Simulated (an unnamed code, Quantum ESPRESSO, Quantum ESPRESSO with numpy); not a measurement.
# Quantum ESPRESSO and the unnamed code on the carriers of MgS

Aim: do two plane-wave programs agree on the gap, masses and deformation potentials of MgS?

Main program and level: Quantum ESPRESSO 7.5 and the unnamed code; DFT LDA, scalar-relativistic, plane waves, GBRV ultrasoft pseudopotentials, in the first sound run; inputs show where later runs differ.

Most raw output is cut from this account.

**1. The starting structure**

Symmetry: P6_3mc, No. 186, hexagonal system. The conventional cell has a = 3.984 Å, b = 3.984 Å, c = 6.356 Å, α = 90.00°, β = 90.00°, γ = 120.00°. Nearest to Mg lie 4 S at 2.42 to 2.43 Å. S has 4 Mg at 2.42 to 2.43 Å nearest. Farther neighbours and most contacts between anions are not listed.

**2. Ground state, Quantum ESPRESSO**

The self-consistent density of the unstrained cell, on which its band runs build.

scf.in reads:

```
 &control
    calculation='scf',
    prefix='x',
    outdir='./tmp',
    pseudo_dir='./pseudo',
    tprnfor=.true.,
    tstress=.true.,
 /
 &system
    ibrav=0,
    nat=4,
    ntyp=2,
    ecutwfc=45.0,
    ecutrho=270.0,
    occupations='fixed',
    nbnd=18,
 /
 &electrons
    conv_thr=1.0d-12,
    mixing_beta=0.7,
    electron_maxstep=100,
 /
ATOMIC_SPECIES
 Mg     24.3050  Mg.upf
 S      32.0600  S.upf
CELL_PARAMETERS angstrom
     3.984064570    0.000000000    0.000000000
    -1.992032285    3.450301127    0.000000000
     0.000000000    0.000000000    6.356290860
ATOMIC_POSITIONS crystal
 Mg     0.666666667   0.333333333   0.496539184
 Mg     0.333333333   0.666666667   0.996539184
 S      0.333333333   0.666666667   0.378459815
 S      0.666666667   0.333333333   0.878459816
K_POINTS automatic
 6 6 4 0 0 0
```

Command:

```console
$ OMP_NUM_THREADS=1 mpirun -n 4 pw.x -nk 4 -in scf.in > scf.out
```

Numbers from this step:

* free energy: -4064.4133 eV
* energy per atom: -1016.1033 eV
* volume per atom: 21.84 Å³
* pressure: 0.005333 GPa
* gap on the ground-state mesh: 3.349 eV

At this level the gap is 3.35 eV on the k-mesh of the self-consistent run, which can miss the band edges.

**3. Bands over the whole zone, Quantum ESPRESSO**

Transport needs the bands over the whole zone. They are solved at fixed density on 18×18×10 points, with empty bands.

nscf.in, as its differences from scf.in of step 2:

```diff
@@ -1,3 +1,4 @@
  &control
-    calculation='scf',
+  verbosity = 'high'
+    calculation='nscf',
     prefix='x',
@@ -5,6 +6,5 @@
     pseudo_dir='./pseudo',
-    tprnfor=.true.,
-    tstress=.true.,
  /
  &system
+  nbnd = 26
     ibrav=0,
@@ -15,5 +15,6 @@
     occupations='fixed',
-    nbnd=18,
  /
  &electrons
+  diago_full_acc = .true.
+  diago_thr_init = 1.0d-9
     conv_thr=1.0d-12,
@@ -35,2 +36,2 @@
 K_POINTS automatic
- 6 6 4 0 0 0
+ 18 18 10 0 0 0
```

Command:

```console
$ OMP_NUM_THREADS=1 mpirun -n 4 pw.x -nk 4 -in nscf.in > nscf.out
```

Numbers from this step:

```
gap on the band mesh : 3.349 eV
```

**4. Effective masses, Quantum ESPRESSO**

The curvature is taken from levels at small steps around each extremum, in 13 directions and at two step lengths.

bands.in, as its differences from nscf.in of step 3:

```diff
@@ -2,3 +2,3 @@
   verbosity = 'high'
-    calculation='nscf',
+    calculation='bands',
     prefix='x',
@@ -35,3 +35,12 @@
  S      0.666666667   0.333333333   0.878459816
-K_POINTS automatic
- 18 18 10 0 0 0
+K_POINTS crystal
+ 159
+   0.000000000  0.000000000  0.000000000 1
+   0.005072669 -0.002536334  0.000000000 1
+   0.000000000  0.004393060  0.000000000 1
+   0.000000000  0.000000000  0.008093081 1
+   0.003586918  0.001312903  0.000000000 1
+   0.003586918 -0.004899822  0.000000000 1
+   0.003586918 -0.001793459  0.005722672 1
+   0.003586918 -0.001793459 -0.005722672 1
+      [... 151 more points cut here ...]
```

Command:

```console
$ OMP_NUM_THREADS=1 mpirun -n 4 pw.x -nk 4 -in bands.in > bands.out
```

This step gave:

```
gap                             : 3.349 eV
least direct gap at the extrema : 3.349 eV
```

Principal masses from central differences at 0.008 and 0.03 1/Å; none where several bands meet, where no mass tensor could be fitted or where the gap at the point is too small for a parabola; 0.04 and 0.08 1/Å away from Γ, extrapolated to zero step, since the plane-wave count jumps with k. Band extrema:

```csv
band,point,k1,k2,k3,valleys in the zone,degeneracy,E - E_VBM (eV),direct gap there (eV),m1 (m_e),m2 (m_e),m3 (m_e),DOS mass of one valley (m_e),conductivity mass (m_e),non-parabolicity (1/eV)
conduction,Γ,0,0,0,1,1,3.349,3.349,0.244,0.253,0.253,0.25,0.25,-
conduction,"(0,-0.5,0.34)",0,0.5,0.3412,6,1,4.222,4.905,0.353,0.39,0.971,0.511,0.467,-
valence,Γ,0,0,0,1,1,0,3.349,0.24,3.46,3.46,1.42,0.632,-
```

Cartesian directions of the cell. Directional masses, by row:

```csv
band,point,branch from the edge,offset from the edge (eV),m along 100 (m_e),m along 010 (m_e),m along 001 (m_e),m along 110 (m_e),m along 101 (m_e),m along 011 (m_e),m along 111 (m_e)
conduction,Γ,1,0,0.253,0.253,0.244,0.253,0.248,0.248,0.25
conduction,"(0,-0.5,0.34)",1,0,0.39,0.971,0.353,0.556,0.371,0.518,0.467
valence,Γ,1,0,3.26,3.26,0.239,3.26,0.446,0.446,0.647
```

The refined gap is 3.349 eV, within a few meV of the value on the ground-state mesh.

**5. Transport from the interpolated bands, Quantum ESPRESSO**

The bands are interpolated by star functions and summed on a fine mesh. With rigid bands and one relaxation time τ, the Seebeck coefficient is free of τ and the conductivities scale with it.

This step: DFT LDA, scalar-relativistic, plane waves, GBRV ultrasoft pseudopotentials (Quantum ESPRESSO with numpy post-processing).

Numbers from this step:

```
hole density-of-states mass at 300 K     : 1.61 m_e, all valleys
electron density-of-states mass at 300 K : 0.255 m_e, all valleys; rough where light
gap used                                 : 3.349 eV
```

Mean of the diagonal. Seebeck coefficient against n-type doping:

```csv
n-type doping (cm^-3),300 K (μV/K),600 K (μV/K),900 K (μV/K)
1.0e17,-513,-606,-661
1.0e18,-317,-408,-463
3.0e18,-227,-315,-369
1.0e19,-139,-218,-269
3.0e19,-77.3,-138,-183
1.0e20,-37.6,-73.2,-106
3.0e20,-19,-38.8,-62.2
1.0e21,-31.7,-56,-
```

Mean of the diagonal. The Seebeck coefficient by p-type doping:

```csv
p-type doping (cm^-3),300 K (μV/K),600 K (μV/K),900 K (μV/K)
1.0e17,767,909,999
1.0e18,568,711,801
3.0e18,474,616,706
1.0e19,372,513,603
3.0e19,281,420,509
1.0e20,190,322,408
3.0e20,129,242,319
1.0e21,94.2,171,233
```

Settings: bands on 18×18×10 points, 1432 star functions (5 a point), sums on 108×108×60; no shift of the gap.

**6. Deformation potentials, Quantum ESPRESSO**

Levels of different cells share no zero. Differences between bands need none; single edges are taken against the potential at the nuclei and a deep semicore band.

Numbers from this step:

| Item | Value |
| --- | --- |
| modulus for uniform scaling (Voigt) | 61.8 GPa |
| conduction volume potential | -2.397 eV, from the deepest semicore band |
| valence volume potential | 2.6 eV, from the deepest semicore band |
| longitudinal constants | 89.7, 89.7, 81.8 GPa, along x, y and z of the run's Cartesian frame, ions relaxed |
| effective acoustic potentials | 2.6, 3.74 eV, electrons and holes, as the scattering model takes them: the volume part, with a shear part where a uniaxial potential or b and d were obtained; below cubic symmetry the r.m.s. over the strain directions that were run, each counted once |
| bulk modulus | 61.5 GPa |
| volume deformation potential of the gap | -4.997 eV, dE_gap/dlnV |
| pressure coefficient of the gap | 74.7 meV/GPa |

Central differences at +-0.01; hydro per unit volume strain; mean over a degenerate set; potential at the nuclei: smooth potential under a Gaussian of 0.2 Å, mean over atoms; neither reference gives absolute potentials. Deformation, by row:

```csv
strain,band,point,kx (Å⁻¹),ky (Å⁻¹),kz (Å⁻¹),"dE/d(strain), from the electrostatic potential at the nuclei (eV)",the same from the deepest semicore band (eV),lowest branch less the mean (eV),highest branch less the mean (eV)
hydro,conduction,Γ,0,0,0,-3.331,-2.397,-,-
hydro,valence,Γ,0,0,0,1.667,2.6,-,-
xx,conduction,Γ,0,0,0,-3.109,-2.082,-,-
xx,valence,Γ,0,0,0,3.859,4.885,-,-
zz,conduction,Γ,0,0,0,-3.769,-3.022,-,-
zz,valence,Γ,0,0,0,-2.775,-2.028,-,-
```

One per cent more volume, by uniform scaling, moves the gap of 3.35 eV by -50 meV.

**7. Zone-centre phonons and dielectric response, Quantum ESPRESSO**

The response to fields and displacements at Γ gives ε∞, the Born charges and the optical modes.

This step: DFT LDA, scalar-relativistic, plane waves, GBRV ultrasoft pseudopotentials (Quantum ESPRESSO 7.5).

ph.in reads:

```
phonons
 &inputph
    prefix='x',
    outdir='./tmp',
    fildyn='g.dyn',
    tr2_ph=1.0d-16,
    epsil=.true.,
 /
0.000000000 0.000000000 0.000000000
```

scf.in is that of step 2.

Command:

```console
$ OMP_NUM_THREADS=1 mpirun -n 4 ph.x -nk 4 -in ph.in > ph.out
```

ε∞:

```
4.20 0.00 0.00
0.00 4.20 0.00
0.00 0.00 4.29
```

Born charge (rows field, columns displacement), before the sum rule (e), principal values of the symmetric part by kind of site:

```csv
atom,atoms with these values,low,middle,high,mean
Mg1,2,1.86,1.86,1.94,1.89
S3,2,-1.94,-1.87,-1.87,-1.90
```

In full for S3:

```
-1.87  0.00  0.00
 0.00 -1.87  0.00
 0.00  0.00 -1.94
```

Normalised displacements of the dynamical-matrix file; no sum rule. The modes at Γ (shares of kinetic energy by element, %) (negative means imaginary):

```csv
mode,frequency (cm⁻¹),symmetry,Mg %,S %
1,-8.0,A_1 I+R,43,57
2,8.6,E_1 I+R,43,57
3,8.6,E_1 I+R,43,57
4,84.9,E_2 R,44,56
5,84.9,E_2 R,44,56
6,264.3,B_1,32,68
7,327.1,A_1 I+R,57,43
8,334.8,B_1,68,32
9,344.8,E_2 R,56,44
10,344.8,E_2 R,56,44
11,349.0,E_1 I+R,57,43
12,349.0,E_1 I+R,57,43
```

Displacements in mode 4 (84.9 cm⁻¹), the largest set to 1:
```
Mg1 -1.00  0.00  0.00
Mg2  1.00  0.00  0.00
S3  -0.98  0.00  0.00
S4   0.98  0.00  0.00
```

Displacements in mode 7 (327.1 cm⁻¹), the largest set to 1:
```
Mg1  0.00  0.00 -1.00
Mg2  0.00  0.00 -1.00
S3   0.00  0.00  0.76
S4   0.00  0.00  0.76
```

The three lowest modes stand at up to 9 cm⁻¹ in size, where pure translations would give zero.

**8. Modes, infrared intensities and the static constant, Quantum ESPRESSO**

The dynamical matrix is diagonalised with the sum rule, and the modes' dipoles give the ionic part of the static constant.

dynmat.in reads:

```
 &input
    fildyn='g.dyn',
    asr='simple',
    fileig='dynmat.eig',
    lperm=.true.,
 /
```

Command:

```console
$ dynmat.x -in dynmat.in > dynmat.out
```

Unit eigenvectors of the mass-weighted matrix after the sum rule; no LO-TO term. Modes at Γ, with each element's share of the kinetic energy:

```csv
mode,frequency (cm⁻¹),symmetry,Mg %,S %
1,0.0,A_1 I+R,43,57
2,0.0,E_1 I+R,43,57
3,0.0,E_1 I+R,43,57
4,84.4,E_2 R,44,56
5,84.4,E_2 R,44,56
6,264.4,B_1,32,68
7,327.2,A_1 I+R,57,43
8,335.0,B_1,68,32
9,344.6,E_2 R,56,44
10,344.6,E_2 R,56,44
11,348.8,E_1 I+R,57,43
12,348.8,E_1 I+R,57,43
```

Each mode apart, no LO-TO term. Infrared lines, with heights relative to the strongest:

```csv
position (cm⁻¹),lines merged,label,"IR intensity, relative"
84,2,E_2 R,0.0
264,1,B_1,0.0
327,1,A_1 I+R,54
335,1,B_1,0.0
345,2,E_2 R,0.0
349,2,E_1 I+R,100
```

ε₀ (ions relaxed, fixed cell):

```
6.53 0.00 0.00
0.00 6.53 0.00
0.00 0.00 7.16
```

The highest mode in this list at Γ, 348.8 cm⁻¹, has its largest share on Mg (57 % of the kinetic energy). The infrared spectrum is led by the line at 349 cm⁻¹ (E_1 I+R), followed by 327 (A_1 I+R).

**9. Bands over the whole zone, the unnamed code**

This step: DFT LDA, scalar-relativistic, plane waves, PAW; PAW set soft_1 (unnamed code).

input.yaml reads:

```yaml
crystal:
  lattice:
    - [3.9840645695, 0.0, 0.0]
    - [-1.9920322847, 3.4503011275, 0.0]
    - [0.0, 0.0, 6.35629086]
  atoms:
    - { symbol: Mg, position: [0.6666666667, 0.3333333333, 0.496539184] }
    - { symbol: Mg, position: [0.3333333333, 0.6666666667, 0.996539184] }
    - { symbol: S, position: [0.3333333333, 0.6666666667, 0.3784598155] }
    - { symbol: S, position: [0.6666666667, 0.3333333333, 0.8784598155] }
kpoints:
  mp_grid: { grid: [6, 6, 4] }
  band_path:
    path:
      - [[0.0, 0.0, 0.0], [0.5, 0.0, 0.0], [0.33333333, 0.33333333, 0.0], [0.0, 0.0, 0.0], [0.0, 0.0, 0.5], [0.5, 0.0, 0.5], [0.33333333, 0.33333333, 0.5], [0.0, 0.0, 0.5]]
      - [[0.5, 0.0, 0.5], [0.5, 0.0, 0.0]]
      - [[0.33333333, 0.33333333, 0.5], [0.33333333, 0.33333333, 0.0]]
    npoints: 8
hamiltonian:
  xc: lda
  pseudopotentials: { kind: paw, paw: { folder: soft_1 }, xc_functional: pbe }
scf:
  occupations: { method: gaussian, width: 0.01 }
  n_extra_bands: 10
output:
  eigenvalues: true
  boltztrap: { nscf_kmesh: [18, 18, 10] }
checkpoint:
  read: start.run
  write: ck
  compress: false
  write_wavefunctions: false
  write_every: 100000
```

Command:

```console
$ dft run input.yaml --threads 4 --pin off --max-ram 9216MiB --backend cpu --events-out ev --progress --plain --runs-dir out
```

Wall time 11 s (4 threads); peak memory 0.48 GiB.

Numbers from this step:

- free energy: -5548.0414 eV
- energy per atom: -1387.0104 eV
- volume per atom: 21.84 Å³/atom
- gap on the ground-state mesh: 3.350 eV
- direct gap on the ground-state mesh: 3.350 eV

The electronic bands at the labelled points (eV, zero at the Fermi level of the run; v1 is the highest filled band, c1 the lowest empty one):

```csv
point,v4,v3,v2,v1,c1,c2,c3,c4
Γ,-2.26,-1.82,-1.82,-1.68,1.68,2.89,5.68,5.68
halfway,-3.26,-2.67,-1.97,-1.97,3.23,3.69,4.77,5.49
M,-3.68,-2.98,-2.68,-2.15,2.84,3.34,4.02,5.67
halfway,-3.58,-3.43,-2.77,-2.63,3.18,3.83,4.70,5.76
K,-4.08,-3.12,-3.11,-3.11,2.90,5.21,5.63,5.63
halfway,-3.72,-2.79,-2.25,-2.06,3.80,4.35,4.53,4.67
Γ,-2.26,-1.82,-1.82,-1.68,1.68,2.89,5.68,5.68
halfway,-2.20,-2.20,-1.89,-1.89,2.39,3.04,5.63,5.63
A,-2.05,-2.05,-2.05,-2.05,3.16,3.16,5.82,5.82
halfway,-2.64,-2.64,-2.35,-2.35,3.53,3.53,5.02,5.02
L,-2.60,-2.60,-2.53,-2.53,2.77,2.77,4.47,4.47
halfway,-3.27,-3.27,-2.30,-2.30,3.33,3.33,4.85,4.85
H,-3.81,-3.81,-2.22,-2.22,3.97,3.97,4.54,4.54
halfway,-2.77,-2.77,-2.44,-2.44,3.76,3.76,5.14,5.14
A,-2.05,-2.05,-2.05,-2.05,3.16,3.16,5.82,5.82
jump to L,-2.60,-2.60,-2.53,-2.53,2.77,2.77,4.47,4.47
halfway,-3.23,-2.87,-2.41,-2.29,2.63,3.00,4.88,4.97
M,-3.68,-2.98,-2.68,-2.15,2.84,3.34,4.02,5.67
jump to H,-3.81,-3.81,-2.22,-2.22,3.97,3.97,4.54,4.54
halfway,-4.18,-3.35,-2.62,-2.62,3.43,4.62,4.62,5.14
K,-4.08,-3.12,-3.11,-3.11,2.90,5.21,5.63,5.63
```

On this path the gap is direct, 3.35 eV, with the valence top at Γ and the conduction bottom at Γ.

**10. Effective masses, the unnamed code**

input.yaml, the sections that differ from step 9:

```yaml
kpoints:
  mp_grid: { grid: [6, 6, 4] }
output:
  eigenvalues: true
  eigenstates:
    kpoints:
      - [0.0, 0.0, 0.0]
      - [0.005072669, -0.002536334, 0.0]
      - [0.0, 0.00439306, 0.0]
      - [0.0, 0.0, 0.008093081]
      - [0.003586918, 0.001312903, 0.0]
      - [0.003586918, -0.004899822, 0.0]
      - [0.003586918, -0.001793459, 0.005722672]
      - [0.003586918, -0.001793459, -0.005722672]
      [... 151 more points cut here ...]
# crystal, hamiltonian, scf, checkpoint: as in step 9
```

It took 7.5 s on 4 threads; peak memory 0.43 GiB; 29 s of CPU time.

This step gave:

* gap: 3.350 eV
* least direct gap at the extrema: 3.350 eV

Principal masses from central differences at 0.008 and 0.03 1/Å; none where several bands meet, where no mass tensor could be fitted or where the gap at the point is too small for a parabola. Band extrema:

```csv
band,point,k1,k2,k3,valleys in the zone,degeneracy,E - E_VBM (eV),direct gap there (eV),m1 (m_e),m2 (m_e),m3 (m_e),DOS mass of one valley (m_e),conductivity mass (m_e),non-parabolicity (1/eV)
conduction,Γ,0,0,0,1,1,3.35,3.35,0.244,0.253,0.253,0.25,0.25,-
conduction,"(0,-0.5,0.34)",0,-0.5,0.3413,6,1,4.221,4.905,0.353,0.391,0.984,0.514,0.468,-
valence,Γ,0,0,0,1,1,0,3.35,0.24,3.45,3.45,1.42,0.633,-
```

(Continued in part 2 of 2.)

[Launcher and loader lines and one remark on files are left out of these logs.]

[Logs are printed without paths, hosts, clocks, repeated set-up lines and the standing remarks that a program may print on its own settings, such as how far it seeks lower states.]

[Hosts, paths, dates, database ids (printed as entryN), source tags and the programs' standing remarks are cut or masked in the printed files.]
